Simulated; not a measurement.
# GdAlNi4: which magnetic order is lowest, part 2 of 2

Aim: find out whether GdAlNi4 carries moments, and which collinear order costs least.

Plane-wave spin-polarised DFT; first run at LDA with U = 4.8 eV on Gd f; each input names its own settings.

So far. Step 2 (Start 1: ferro +++++): The run ends ferromagnetic, with moments up to 7.04 μB; some typed moments fell under 0.15 μB. Step 3 (Start 2: ferri +−+++): The run ends ferromagnetic, with moments up to 7.04 μB; some typed moments fell under 0.15 μB.

## 4. Run 3 (antiferro q=(0,0,1/2) +−+−+−+−−+)

Level of this step: LDA with U = 4.8 eV on Gd f; plane-wave spin-polarised DFT, collinear, default PAW files, self-consistent single point.

Wavevectors q are in fractions of the reciprocal vectors of the first cell as typed.

The cell is doubled to 12 atoms to hold this order.

The input, input.yaml:

```yaml
crystal:
  lattice:
    - [5.0001245144, 0.0, 0.0]
    - [-2.5000622572, 4.3302348515, 0.0]
    - [0.0, 0.0, 7.56203]
  atoms:
    - { symbol: Gd, position: [0.0, 0.0, 0.0], spin: 7.0 }
    - { symbol: Gd, position: [0.0, 0.0, 0.5], spin: -7.0 }
    - { symbol: Al, position: [0.66666667, 0.33333333, 0.0] }
    - { symbol: Al, position: [0.66666667, 0.33333333, 0.5] }
    - { symbol: Ni, position: [0.33333333, 0.66666667, 0.0], spin: 1.0 }
    - { symbol: Ni, position: [0.33333333, 0.66666667, 0.5], spin: -1.0 }
    - { symbol: Ni, position: [0.497995, 0.502005, 0.25], spin: 1.0 }
    - { symbol: Ni, position: [0.497995, 0.502005, 0.75], spin: -1.0 }
    - { symbol: Ni, position: [0.497995, 0.99599, 0.25], spin: 1.0 }
    - { symbol: Ni, position: [0.497995, 0.99599, 0.75], spin: -1.0 }
    - { symbol: Ni, position: [0.00401, 0.502005, 0.25], spin: -1.0 }
    - { symbol: Ni, position: [0.00401, 0.502005, 0.75], spin: 1.0 }
magnetization:
  spin_polarized: true
kpoints:
  mp_grid: { grid: [10, 10, 6] }
hamiltonian:
  xc: lda
  hubbard:
    sites: [{ species: Gd, l: f, u_eff: 4.8 }]
    projectors: ortho-atomic
scf:
  occupations: { method: fermi_dirac, width: 0.1 }
checkpoint:
  write: ground.run
  compress: false
  write_wavefunctions: false
  write_every: 100000
```

Started as:

```sh
dft run input.yaml --threads 4 --pin off --max-ram 8192MiB --backend cpu --events-out ev --progress --plain --runs-dir out
```

Numbers of over 12 decimals in the logs are rounded to 6 here.

What it wrote:

```text
Engine: dft, aarch64-unknown-linux-gnu
Pseudopotentials: kind: paw
Pseudopotential: Gd, paw, valence charge 18, recommended cutoff 420 eV (normal), Gd.paw
Pseudopotential: Al, paw, valence charge 3, recommended cutoff 420 eV (normal), Al.paw
Pseudopotential: Ni, paw, valence charge 18, recommended cutoff 420 eV (normal), Ni.paw
Functional definition: SPW92
  exchange = slater_x
  correlation = pw_c
Crystal: 12 atoms, lattice volume = 163.731 Å³
Basis set: ecut = 420 eV, 3247 PW (Γ)
[...]
SCF iter  10: F=—  HF=-65471.801469 eV  |F-HF|=—  |Δ(HF+E_count)|=   1.97e-4  Δρ=7.15e-4 (↑7.11e-4 ↓7.15e-4)  dr2=2.09e-3  dr2_m=7.21e-5  M=-0.000 μB ∫|m|=14.480 μB  β_m=0.76  ethr=8.81e-6  ⟨swp⟩=1.1  Hψ=43022  notcnv=0
SCF iter  11: F=—  HF=-65471.801493 eV  |F-HF|=—  |Δ(HF+E_count)|=   2.40e-5  Δρ=3.10e-4 (↑2.56e-4 ↓3.10e-4)  dr2=4.69e-4  dr2_m=5.52e-6  M=0.000 μB ∫|m|=14.477 μB  β_m=0.83  ethr=1.12e-6  ⟨swp⟩=2.2  Hψ=68545  notcnv=0
Error: SIGTERM received: cancelled by the caller after 11 completed SCF iterations
```

It took 6.4 min on 4 threads of Arm Neoverse V1, shared host; peak memory 5.7 GiB.

Residual by cycle:

cycle, log10 residual and a bar from the least value:
```
        1        0.8 ##############################
        2        0.8 ##############################
        3        0.2 ##########################
        4       -0.3 ######################
        5        0.2 ##########################
        6       -1.4 ##############
        7       -0.7 ###################
        8       -0.4 #####################
        9       -1.8 ###########
       10       -2.7 #####
       11       -3.3
```

The run was cut off at its time limit.

After 11 cycles the residual stands at 4.7e-4.

The program's message: “Error: SIGTERM received: cancelled by the caller after 11 completed SCF iterations”

## 5. Run 4 (antiferro q=(0,1/2,0) +−+−+−+−−+)

The cell is doubled to 12 atoms to hold this order.

input.yaml, the sections that differ from step 4:

```yaml
crystal:
  lattice:
    - [5.0001245144, 0.0, 0.0]
    - [-5.0001245144, 8.660469703, 0.0]
    - [0.0, 0.0, 3.781015]
  atoms:
    - { symbol: Gd, position: [0.0, 0.0, 0.0], spin: 7.0 }
    - { symbol: Gd, position: [0.0, 0.5, 0.0], spin: -7.0 }
    - { symbol: Al, position: [0.66666667, 0.166666665, 0.0] }
    - { symbol: Al, position: [0.66666667, 0.666666665, 0.0] }
    - { symbol: Ni, position: [0.33333333, 0.333333335, 0.0], spin: 1.0 }
    - { symbol: Ni, position: [0.33333333, 0.833333335, 0.0], spin: -1.0 }
    - { symbol: Ni, position: [0.497995, 0.2510025, 0.5], spin: 1.0 }
    - { symbol: Ni, position: [0.497995, 0.7510025, 0.5], spin: -1.0 }
    - { symbol: Ni, position: [0.497995, 0.497995, 0.5], spin: 1.0 }
    - { symbol: Ni, position: [0.497995, 0.997995, 0.5], spin: -1.0 }
    - { symbol: Ni, position: [0.00401, 0.2510025, 0.5], spin: -1.0 }
    - { symbol: Ni, position: [0.00401, 0.7510025, 0.5], spin: 1.0 }
kpoints:
  mp_grid: { grid: [10, 5, 12] }
# magnetization, hamiltonian, scf, checkpoint: as in step 4
```

What it wrote:

```text
Engine: dft, aarch64-unknown-linux-gnu
Pseudopotentials: kind: paw
Pseudopotential: Gd, paw, valence charge 18, recommended cutoff 420 eV (normal), Gd.paw
Pseudopotential: Al, paw, valence charge 3, recommended cutoff 420 eV (normal), Al.paw
Pseudopotential: Ni, paw, valence charge 18, recommended cutoff 420 eV (normal), Ni.paw
Functional definition: SPW92
  exchange = slater_x
  correlation = pw_c
Crystal: 12 atoms, lattice volume = 163.731 Å³
Basis set: ecut = 420 eV, 3209 PW (Γ)
[...]
SCF iter   6: F=—  HF=-65471.791353 eV  |F-HF|=—  |Δ(HF+E_count)|=   5.68e-2  Δρ=4.54e-3 (↑4.54e-3 ↓4.54e-3)  dr2=3.93e-2  dr2_m=1.73e-2  M=-0.000 μB ∫|m|=14.729 μB  β_m=0.74  ethr=1.92e-4  ⟨swp⟩=2.9  Hψ=84758  notcnv=0
SCF iter   7: F=—  HF=-65471.836313 eV  |F-HF|=—  |Δ(HF+E_count)|=   4.50e-2  Δρ=9.72e-3 (↑9.72e-3 ↓9.72e-3)  dr2=4.82e-1  dr2_m=9.34e-4  M=-0.000 μB ∫|m|=14.610 μB  β_m=0.55  ethr=2.11e-5  ⟨swp⟩=2.1  Hψ=88187  notcnv=0  recentre
SCF iter   8: F=—  HF=-65471.810159 eV  |F-HF|=—  |Δ(HF+E_count)|=   2.62e-2  Δρ=4.52e-3 (↑4.52e-3 ↓4.52e-3)  dr2=1.03e-1  dr2_m=8.41e-4  M=0.000 μB ∫|m|=14.588 μB  β_m=0.46  ethr=2.11e-5  ⟨swp⟩=2.0  Hψ=97856  notcnv=0
```

Elapsed: 6.5 min, on 4 threads; peak memory 6 GiB.

Residual by cycle:

cycle, log10 residual and a bar from the least value:
```
        1        0.8 ##############################
        2        0.8 ##############################
        3        0.2 ######################
        4        0.1 ####################
        5       -0.4 #############
        6       -1.4 
        7       -0.3 ###############
        8       -1.0 ######
```

The run was cut off at its time limit.

After 8 cycles the residual stands at 0.10.

## 6. Energies of the orders

Lowest of the starts tried; no proof of the ground state; magnetic atoms are those with over 0.25 μB in the lowest state with moments; «order kept» is no where a typed moment turned over or fell under 0.15 μB. Ranking, by row:

```
typed order    final state  order kept  energy over the lowest (meV an atom)  energy (meV a magnetic atom)  largest moment (μB)  net moment (μB a cell)  atoms
ferri +-+++  ferromagnetic          no                                     0                             0                7.037                   7.061      6
ferro +++++  ferromagnetic          no                                     0                             0                7.037                   7.061      6
```

## 7. Outcome

- lowest state found: ferromagnetic (typed ferri +−+++)
- largest site moment in that state: 7.04 μB
- net moment a cell in that state: 7.06 μB

**Reading.** Of the runs that finished, the ferromagnetic state from the start «ferri +−+++» lies lowest, with moments up to 7.04 μB. Not in the ranking, since the run did not finish: «antiferro q=(0,0,1/2) +−+−+−+−−+» and «antiferro q=(0,1/2,0) +−+−+−+−−+».

To bear in mind: Only free energies at a smearing of 0.1 eV are compared; with states at the Fermi level the differences shift at zero width. Only 1 distinct collinear end states were compared; further patterns, canted and longer-period orders are not in the ranking. The cell is a computed entry of a database, at its computed volume; whether it is the phase that this substance takes at low temperature was not checked, so the results belong to this structure alone. The 4f shell is half filled, so it carries no orbital moment to first order.

[Logs and program files are shortened in this print: banners, set-up blocks, solver, clock and traceback lines can be left out without a mark of their own.]

[Logs are printed without paths, hosts, clocks, repeated set-up lines and the standing remarks that a program may print on its own settings, such as how far it seeks lower states.]

[Hosts, paths, dates, database ids (printed as entryN), source tags and the programs' standing remarks are cut or masked in the printed files.]

[Where a cell is said to come from a database of computed structures, the database is the Materials Project.]
